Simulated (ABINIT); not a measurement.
**RbBr (Pm-3m): a self-consistent loop beyond G0W0, cycle by cycle**

Wanted: G0W0 and self-consistent gaps of RbBr (Pm-3m), with the cost of the cycles.

Main program and level: ABINIT 10.8.3; LDA and many-body steps on it, plane waves.

## Step 1: The structure

The structure is cubic, space group Pm-3m (No. 221). The conventional cell has a = 4.126 Å, b = 4.126 Å, c = 4.126 Å, α = 90.00°, β = 90.00°, γ = 90.00°. Rb has 8 Br at 3.57 Å nearest. Nearest to Br lie 8 Rb at 3.57 Å. Farther neighbours and most contacts between anions are not listed.

As a file:

```cif
data_structure
_symmetry_space_group_name_H-M 'P 1'
_symmetry_Int_Tables_number 1
_cell_length_a 4.1261
_cell_length_b 4.1261
_cell_length_c 4.1261
_cell_angle_alpha 90.000
_cell_angle_beta 90.000
_cell_angle_gamma 90.000
_cell_volume 70.24
loop_
_atom_site_label
_atom_site_type_symbol
_atom_site_fract_x
_atom_site_fract_y
_atom_site_fract_z
_atom_site_occupancy
Rb1 Rb 0.00000 0.00000 0.00000 1
Br2 Br 0.50000 0.50000 0.50000 1
```

The cell and positions are those that the Materials Project relaxed with its own functionals (PBE, PBE+U or r2SCAN), kept fixed. This is not the form that RbBr usually takes at ambient conditions.

## Step 2: Empty states on the mesh, 4×4×4 mesh, 40 bands

This step: ABINIT 10.8.3; DFT, LDA, plane waves, norm-conserving pseudopotentials.

The sums over transitions need many empty states on a uniform mesh; this step solves for them.

run.abi

```
acell 3*1.0 Angstrom
rprim 
  4.126077300000 0.000000000000 0.000000000000
  0.000000000000 4.126077300000 0.000000000000
  0.000000000000 0.000000000000 4.126077300000
ntypat 2
znucl 37 35
natom 2
typat 1 2
xred 
  0.000000000000 0.000000000000 0.000000000000
  0.500000000000 0.500000000000 0.500000000000
pp_dirpath "pseudos"
pseudos "Rb.upf, Br.upf"
ecut 18
ngkpt 4 4 4
nshiftk 1
shiftk 0 0 0
kptopt 1
chksymbreak 0
iscf -2
irdden 1
istwfk *1
nband 40
nbdbuf 4
tolwfr 1e-09
nstep 60
prtvol 0
indata_prefix "in"
outdata_prefix "out"
tmpdata_prefix "tmp"
```

Command:

```sh
$ OMP_NUM_THREADS=1 mpirun -n 4 abinit run.abi > log
```

Numbers of over 12 decimals in the logs are rounded to 6 here.

Output:

```text
.Version 10.8.3 of ABINIT. v10.8.2 released Aug 2026.

 Symmetries : space group Pm -3 m (#221); Bravais cP (primitive cubic)
[... echo of the input left out ...]
== DATASET  1 ==================================================================
-   mpi_nproc: 4, omp_nthreads: 1 (-1 if OMP is not activated)

--- !DatasetInfo
iteration_state: {dtset: 1, }
dimensions: {natom: 2, nkpt: 10, mband: 40, nsppol: 1, nspinor: 1, nspden: 1, mpw: 1750, }
cutoff_energies: {ecut:  18.0, pawecutdg:  -1.0, }
[...]
0.60908    0.72510    0.79240    0.87118    0.87118    0.94962    0.94962    0.94962
   1.05291    1.05291    1.12456    1.13399    1.13399    1.13399    1.20032    1.20032
 prteigrs : prtvol=0 or 1, do not print more k-points.

== END DATASET(S) ==============================================================
================================================================================

 -outvars: echo values of variables after computation  --------
            nband          40
             nkpt          10
          spgroup         221
 [... the other variables as echoed above ...]

 Calculation completed.
```

The job ended after 6.3 s (4 MPI ranks of Arm Neoverse V1, shared host; peak memory 0.23 GiB).

Numbers from this step:

| Property | Result |
| --- | --- |
| gap | 3.673 eV |
| k of the valence top | 0.5, 0.5, 0 |
| k of the conduction bottom | 0, 0, 0 |
| least direct gap | 3.832 eV |
| k points computed | 10 |
| lowest point of the top converged band, above the valence top | 26.40 eV |

On this mesh the gap is 3.673 eV.

The density comes from a self-consistent run that is not shown.

## Step 3: Screening, 4×4×4 mesh, 36 bands, screening to 87.1 eV

The RPA dielectric matrix is built and inverted for each q.

This step: RPA screening on LDA, plane waves, norm-conserving pseudopotentials.

run.abi, as its differences from that of step 2:

```diff
@@ -20,10 +20,11 @@
 chksymbreak 0
-iscf -2
-irdden 1
 istwfk *1
-nband 40
-nbdbuf 4
-tolwfr 1e-09
-nstep 60
-prtvol 0
+occopt 1
+irdwfk 1
+optdriver 3
+nband 36
+ecuteps 3.2
+inclvkb 2
+awtr 1
+symchi 1
 indata_prefix "in"
```

Output:

```text
.Version 10.8.3 of ABINIT. v10.8.2 released Aug 2026.

 Symmetries : space group Pm -3 m (#221); Bravais cP (primitive cubic)
[... echo of the input left out ...]
== DATASET  1 ==================================================================
-   mpi_nproc: 4, omp_nthreads: 1 (-1 if OMP is not activated)

--- !DatasetInfo
iteration_state: {dtset: 1, }
dimensions: {natom: 2, nkpt: 10, mband: 36, nsppol: 1, nspinor: 1, nspden: 1, mpw: 1750, }
cutoff_energies: {ecut:  18.0, pawecutdg:  -1.0, }
electrons: {nelect:   1.60000000E+01, charge:   0.00000000E+00, occopt:   1.00000000E+00, tsmear:   1.00000000E-02, }

 SCREENING: Calculation of the susceptibility and dielectric matrices

 Based on a program developped by R.W. Godby, V. Olevano, G. Onida, and L. Reining.
 Incorporated in ABINIT by V. Olevano, G.-M. Rignanese, and M. Torrent.
.Using double precision arithmetic ; gwpc =  8

[... cell and pseudopotentials left out ...]
--------------------------------------------------------------------------------

 ==== K-mesh for the wavefunctions ====
 Number of points in the irreducible wedge :    10
[... list of points left out ...]
 Together with 48 symmetry operations and time-reversal symmetry
 yields    64 points in the full Brillouin Zone.

 ==== Q-mesh for the screening function ====
 Number of points in the irreducible wedge :    10
[... list of points left out ...]
 Together with 48 symmetry operations and time-reversal symmetry
 yields    64 points in the full Brillouin Zone.

 setmesh: FFT mesh size selected  =    24x   24x   24
          total number of points  =        13824

 vcoul_init : cutoff-mode = AUXILIARY_FUNCTION
 q-points for optical limit:   1
     1)      0.000010    0.000020    0.000030

- screening: taking advantage of time-reversal symmetry
- Maximum band index for partially occupied states nbvw = 8
- Remaining bands to be divided among processors   nbcw = 28
- Number of bands treated by each node ~7

 Number of electrons calculated from density =   16.0000; Expected =   16.0000
 average of density, n =  0.033753
 r_s =    1.9196
 omega_plasma =   17.7219 [eV]

 calculating chi0 at frequencies [eV] :
  1    0.000000E+00    0.000000E+00
  2    0.000000E+00    1.772194E+01

--------------------------------------------------------------------------------
  q-point number  1        q = ( 0.000000, 0.000000, 0.000000) [r.l.u.]
--------------------------------------------------------------------------------
[... chi0 elements left out ...]
 For q-point:  0.000010 0.000020 0.000030
  dielectric constant =   2.8672
  dielectric constant without local fields =   3.3957

  Average fulfillment of the sum rule on Im[epsilon] for q-point    1 :     54.53  [%]
[... wings left out ...]
  q-point number  2        q = ( 0.250000, 0.000000, 0.000000) [r.l.u.]
--------------------------------------------------------------------------------
[... chi0 elements left out ...]
  Average fulfillment of the sum rule on Im[epsilon] for q-point    2 :     80.76  [%]

 [... 8 further q-points ...]
```

Run time: 7.1 s. Hardware: 4 MPI ranks; peak memory 0.42 GiB; 28 s of CPU time.

Numbers from this step:

| Item | Value |
| --- | --- |
| ε∞ with local fields, on this mesh, along the program's q direction | 2.867 |
| the same without local fields | 3.396 |
| plasma frequency | 17.72 eV |
| plane waves in the screening matrix | 123 |

Local fields lower ε∞ by 16 %. On a Γ-centred mesh this coarse the value itself is usually too large, while a short band sum pulls it down.

## Step 4: G0W0

The self-energy is evaluated for the states that the input lists, and the levels follow from it, in one-shot runs by the linearised quasiparticle equation.

This step: G0W0 on LDA, plane waves, norm-conserving pseudopotentials.

run.abi, as its differences from that of step 3:

```diff
@@ -23,8 +23,17 @@
 irdwfk 1
-optdriver 3
+optdriver 4
 nband 36
+gwcalctyp 0
+ecutsigx 18
+symsigma 1
+nkptgw 2
+kptgw 
+  0.5000000000 0.5000000000 0.0000000000
+  0.0000000000 0.0000000000 0.0000000000
+bdgw 
+  6 10
+  6 11
 ecuteps 3.2
-inclvkb 2
-awtr 1
-symchi 1
+irdscr 1
+ppmodel 1
 indata_prefix "in"
```

Output:

```text
.Version 10.8.3 of ABINIT. v10.8.2 released Aug 2026.

 Symmetries : space group Pm -3 m (#221); Bravais cP (primitive cubic)
[... echo of the input left out ...]
== DATASET  1 ==================================================================
-   mpi_nproc: 4, omp_nthreads: 1 (-1 if OMP is not activated)

--- !DatasetInfo
iteration_state: {dtset: 1, }
dimensions: {natom: 2, nkpt: 10, mband: 36, nsppol: 1, nspinor: 1, nspden: 1, mpw: 1750, }
cutoff_energies: {ecut:  18.0, pawecutdg:  -1.0, }
electrons: {nelect:   1.60000000E+01, charge:   0.00000000E+00, occopt:   1.00000000E+00, tsmear:   1.00000000E-02, }

 SIGMA: Calculation of the GW corrections

 Based on a program developped by R.W. Godby, V. Olevano, G. Onida, and L. Reining.
 Incorporated in ABINIT by V. Olevano, G.-M. Rignanese, and M. Torrent.
.Using double precision arithmetic ; gwpc =  8

[... cell and pseudopotentials left out ...]
--------------------------------------------------------------------------------

 ==== K-mesh for the wavefunctions ====
 Number of points in the irreducible wedge :    10
[... list of points left out ...]
 Together with 48 symmetry operations and time-reversal symmetry
 yields    64 points in the full Brillouin Zone.

 ==== Q-mesh for screening function ====
 Number of points in the irreducible wedge :    10
[... list of points left out ...]
 Together with 48 symmetry operations and time-reversal symmetry
 yields    64 points in the full Brillouin Zone.

 vcoul_init : cutoff-mode = AUXILIARY_FUNCTION
 q-points for optical limit:   1
     1)      0.000010    0.000020    0.000030
 setmesh: FFT mesh size selected  =    30x   30x   30
          total number of points  =        27000

 Number of electrons calculated from density =   16.0000; Expected =   16.0000
 average of density, n =  0.033753
 r_s =    1.9196
 omega_plasma =   17.7219 [eV]

 === KS Band Gaps ===
  >>>> For spin  1
   Minimum direct gap =   3.8318 [eV], located at k-point      :   0.0000  0.0000  0.0000
   Fundamental gap    =   3.6730 [eV], Top of valence bands at :   0.5000  0.5000  0.0000
                                       Bottom of conduction at :   0.0000  0.0000  0.0000
 SIGMA fundamental parameters:
 PLASMON POLE MODEL  1
 number of plane-waves for SigmaX                 1743
 number of plane-waves for SigmaC and W            123
 number of plane-waves for wavefunctions          1743
 number of bands                                    36
 number of independent spin polarizations            1
 number of spinorial components                      1
 number of k-points in IBZ                          10
 number of q-points in IBZ                          10
 number of symmetry operations                      48
 number of k-points in BZ                           64
 number of q-points in BZ                           64
 number of frequencies for dSigma/dE                 9
 frequency step for dSigma/dE [eV]                0.25
 number of omega for Sigma on real axis              0
 max omega for Sigma on real axis  [eV]           0.00
 zcut for avoiding poles [eV]                     0.10

 EPSILON^-1 parameters (SCR file):
 dimension of the eps^-1 matrix on file            123
 dimension of the eps^-1 matrix used               123
 number of plane-waves for wavefunctions          1743
 number of bands                                    36
 number of q-points in IBZ                          10
 number of frequencies                               2
 number of real frequencies                          1
 number of imag frequencies                          1

 matrix elements of self-energy operator (all in [eV])

 Perturbative Calculation

--- !SelfEnergy_ee
iteration_state: {dtset: 1, }
kpoint     : [   0.500,    0.500,    0.000, ]
spin       : 1
KS_gap     :    4.993
QP_gap     :    7.541
Delta_QP_KS:    2.548
data: !SigmaeeData |
     Band     E0 <VxcDFT>   SigX SigC(E0)      Z dSigC/dE  Sig(E)    E-E0       E
        6  -1.140 -12.018 -16.113   2.585   0.808  -0.238 -13.238  -1.219  -2.360
        7  -1.140 -12.018 -16.113   2.585   0.808  -0.238 -13.238  -1.219  -2.360
        8  -0.062 -12.756 -16.559   2.508   0.813  -0.230 -13.808  -1.052  -1.114
        9   4.931  -7.756  -3.282  -2.735   0.860  -0.163  -6.260   1.496   6.427
       10   5.895  -8.394  -3.752  -2.691   0.858  -0.165  -6.719   1.675   7.570

--- !SelfEnergy_ee
iteration_state: {dtset: 1, }
kpoint     : [   0.000,    0.000,    0.000, ]
spin       : 1
KS_gap     :    3.832
QP_gap     :    6.254
Delta_QP_KS:    2.422
data: !SigmaeeData |
     Band     E0 <VxcDFT>   SigX SigC(E0)      Z dSigC/dE  Sig(E)    E-E0       E
        6  -0.221 -12.661 -16.491   2.507   0.813  -0.231 -13.736  -1.075  -1.296
        7  -0.221 -12.661 -16.491   2.507   0.813  -0.231 -13.736  -1.075  -1.296
        8  -0.221 -12.661 -16.491   2.507   0.813  -0.231 -13.736  -1.075  -1.296
        9   3.611  -7.954  -3.630  -2.757   0.859  -0.163  -6.607   1.347   4.958
       10   5.256  -7.801  -3.306  -2.674   0.860  -0.163  -6.235   1.565   6.822
       11   5.256  -7.801  -3.306  -2.674   0.860  -0.163  -6.235   1.565   6.822

== END DATASET(S) ==============================================================
================================================================================

 -outvars: echo values of variables after computation  --------
           etotal      0.0000000000E+00
            nband          36
             nkpt          10
          spgroup         221
 [... the other variables as echoed above ...]

 Calculation completed.
```

Elapsed: 3.9 s, on 4 MPI ranks; peak memory 0.4 GiB; 15 s of CPU time.

Numbers from this step:

```yaml
g0w0_gap_on_the_points_computed: 6.072 eV
starting_gap_on_the_mesh: 3.673 eV
k_of_the_valence_top: 0.5, 0.5, 0
k_of_the_conduction_bottom: 0, 0, 0
z_at_the_valence_top: 0.813
z_at_the_conduction_bottom: 0.859
least_direct_g0w0_gap_on_the_computed_points: 6.254 eV
```

The gap on the mesh goes from 3.67 eV to 6.07 eV, a correction of +2.40 eV.

## Step 5: QSGW, cycle 1

This step: QSGW on LDA, plane waves, norm-conserving pseudopotentials.

run.abi, as its differences from that of step 4:

```diff
@@ -25,12 +25,28 @@
 nband 36
-gwcalctyp 0
+gwcalctyp 28
 ecutsigx 18
-symsigma 1
-nkptgw 2
+symsigma 0
+nkptgw 10
 kptgw 
+  0.0000000000 0.0000000000 0.0000000000
+  0.2500000000 0.0000000000 0.0000000000
+  0.5000000000 0.0000000000 0.0000000000
+  0.2500000000 0.2500000000 0.0000000000
+  0.5000000000 0.2500000000 0.0000000000
   0.5000000000 0.5000000000 0.0000000000
-  0.0000000000 0.0000000000 0.0000000000
+  0.2500000000 0.2500000000 0.2500000000
+  0.5000000000 0.2500000000 0.2500000000
+  0.5000000000 0.5000000000 0.2500000000
+  0.5000000000 0.5000000000 0.5000000000
 bdgw 
-  6 10
-  6 11
+  1 14
+  1 14
+  1 14
+  1 14
+  1 14
+  1 14
+  1 14
+  1 14
+  1 14
+  1 14
 ecuteps 3.2
```

Output:

```text
.Version 10.8.3 of ABINIT. v10.8.2 released Aug 2026.

 Symmetries : space group Pm -3 m (#221); Bravais cP (primitive cubic)
[... echo of the input left out ...]
== DATASET  1 ==================================================================
-   mpi_nproc: 4, omp_nthreads: 1 (-1 if OMP is not activated)

--- !DatasetInfo
iteration_state: {dtset: 1, }
dimensions: {natom: 2, nkpt: 10, mband: 36, nsppol: 1, nspinor: 1, nspden: 1, mpw: 1750, }
cutoff_energies: {ecut:  18.0, pawecutdg:  -1.0, }
electrons: {nelect:   1.60000000E+01, charge:   0.00000000E+00, occopt:   1.00000000E+00, tsmear:   1.00000000E-02, }

 SIGMA: Calculation of the GW corrections

 Based on a program developped by R.W. Godby, V. Olevano, G. Onida, and L. Reining.
 Incorporated in ABINIT by V. Olevano, G.-M. Rignanese, and M. Torrent.
.Using double precision arithmetic ; gwpc =  8

[... cell and pseudopotentials left out ...]
--------------------------------------------------------------------------------

 ==== K-mesh for the wavefunctions ====
 Number of points in the irreducible wedge :    10
[... list of points left out ...]
 Together with 48 symmetry operations and time-reversal symmetry
 yields    64 points in the full Brillouin Zone.

 ==== Q-mesh for screening function ====
 Number of points in the irreducible wedge :    10
[... list of points left out ...]
 Together with 48 symmetry operations and time-reversal symmetry
 yields    64 points in the full Brillouin Zone.

 vcoul_init : cutoff-mode = AUXILIARY_FUNCTION
 q-points for optical limit:   1
     1)      0.000010    0.000020    0.000030
 setmesh: FFT mesh size selected  =    30x   30x   30
          total number of points  =        27000

 Number of electrons calculated from density =   16.0000; Expected =   16.0000
[...]
QP_gap     :   10.158
Delta_QP_KS:    3.231
data: !SigmaeeData |
     Band     E_DFT   <VxcDFT>   E(N-1)  <Hhartree>   SigX  SigC[E(N-1)]    Z     dSigC/dE  Sig[E(N)]  DeltaE  E(N)_pert E(N)_diago
[...]
--- !SelfEnergy_ee
iteration_state: {dtset: 1, }
kpoint     : [   0.500,    0.500,    0.500, ]
spin       : 1
KS_gap     :    9.332
QP_gap     :   12.702
Delta_QP_KS:    3.370
data: !SigmaeeData |
     Band     E_DFT   <VxcDFT>   E(N-1)  <Hhartree>   SigX  SigC[E(N-1)]    Z     dSigC/dE  Sig[E(N)]  DeltaE  E(N)_pert E(N)_diago
[...]
13     9.112   -10.667     9.112    19.779    -5.232    -2.785     1.000     0.000    -8.017     2.650    11.762    11.763
       14     9.112   -10.667     9.112    19.779    -5.232    -2.784     1.000     0.000    -8.016     2.651    11.763    11.763

 New Fermi energy :        7.035495E-02 Ha ,    1.914456E+00 eV
 New Exchange energy :    -5.873477E+00 Ha ,   -1.598255E+02 eV

 === QP Band Gaps ===
  >>>> For spin  1
   Minimum direct gap =   6.7276 [eV], located at k-point      :   0.0000  0.0000  0.0000
   Fundamental gap    =   6.5406 [eV], Top of valence bands at :   0.5000  0.5000  0.0000
                                       Bottom of conduction at :   0.0000  0.0000  0.0000

 writing QP data on file : out_QPS

 Convergence of QP corrections
 >>>>> For spin  1 <<<<<
.  kptgw no:  1; Maximum DeltaE = (   2.795   0.822) for band index:  1
.  kptgw no:  2; Maximum DeltaE = (   2.930   0.000) for band index: 14
.  kptgw no:  3; Maximum DeltaE = (   2.802   0.792) for band index:  1
[...]
.  kptgw no:  9; Maximum DeltaE = (   2.809   0.626) for band index:  1
.  kptgw no: 10; Maximum DeltaE = (   2.888   0.629) for band index:  1

== END DATASET(S) ==============================================================
================================================================================

 -outvars: echo values of variables after computation  --------
           etotal      0.0000000000E+00
            nband          36
             nkpt          10
          spgroup         221
 [... the other variables as echoed above ...]

 Calculation completed.
```

It took 41 s on 4 MPI ranks; peak memory 0.62 GiB.

This step gave:

| Item | Value |
| --- | --- |
| quasiparticle gap on the mesh | 6.541 eV |
| gap of the density functional on the mesh | 3.673 eV |
| k of the valence top | 0.5, 0.5, 0 |
| k of the conduction bottom | 0, 0, 0 |
| Z at the valence top | 1 |
| Z at the conduction bottom | 1 |
| least direct quasiparticle gap on the computed points | 6.728 eV |

Against G0W0 in ABINIT (4×4×4 mesh, 36 bands, screening to 87.1 eV, Godby-Needs plasmon pole), the gap moves by +0.469 eV.

[end of part 1 of 3]

[Paths, hosts, dates, memory and timing lines, banners, echoed tables and standing remarks are left out of the program output.]

[Logs are printed without paths, hosts, clocks, repeated set-up lines and the standing remarks that a program may print on its own settings, such as how far it seeks lower states.]

[Runs of the session that timed out or met a known fault of the program may be left out.]

[Hosts, paths, dates, database ids (printed as entryN), source tags and the programs' standing remarks are cut or masked in the printed files.]

[G0W0 gaps are taken among the corrected bands and points alone; a level outside them can change the order at an edge.]

[Where the unnamed code stands beside ABINIT at settings called matched, ABINIT's density can come from a denser mesh and the files from another edition; pairs whose starting gaps differed by over 0.03 eV were left out, so agreement reads better than it is.]
